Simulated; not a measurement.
**What do other settings change for I-4 (COD entry) Al2CdS4, size series (168 atoms)?**

The cell holds 168 atoms: 48 Al, 24 Cd and 96 S. Its edges and angles: a = 11.128 Å, b = 11.128 Å, c = 30.960 Å, α = 90.0°, β = 90.0°, γ = 90.0°. It derives from Al2CdS4 (I-4, COD entry), repeated 2×2×3. I-4 (COD entry) Al2CdS4 (cell 5.564, 5.564, 10.32, 90, 90, 90), 2 x 2 x 3 conventional cells; every coordinate displaced by a Gaussian of 0.08 Å.

Geometry: as built.

Reference run: Kohn-Sham DFT, PBE, PAW (set soft_2), plane waves, cutoff 420 eV, Γ point, gaussian smearing of 0.05 eV.

* r.m.s. force component: 1.173 eV/Å
* pressure: 1.235 GPa
* gap (highest filled to lowest empty level): 2.017 eV
* SCF cycles: 9
* time: 93 s on 8 threads of Arm Neoverse V1, shared host

Variants, in no order:
A. support functions medium
B. cutoff 500 eV
C. cutoff 350 eV
D. dispersion D3(BJ)
E. functional PBEsol

**Question.** Rank the variants by how far their forces lie from the reference's, least first.

B, A, C, D, E.

```tsv
variant	Δ force, r.m.s. (meV/Å)	share of r.m.s. force (%)
B. cutoff 500 eV	0.07	0.006
A. support functions medium	0.306	0.0261
C. cutoff 350 eV	1.33	0.114
D. dispersion D3(BJ)	5.64	0.481
E. functional PBEsol	80.8	6.89
```

[Logs are printed without paths, hosts, clocks, repeated set-up lines and the standing remarks that a program may print on its own settings, such as how far it seeks lower states.]

[Hosts, paths, dates, database ids (printed as entryN), source tags and the programs' standing remarks are cut or masked in the printed files.]
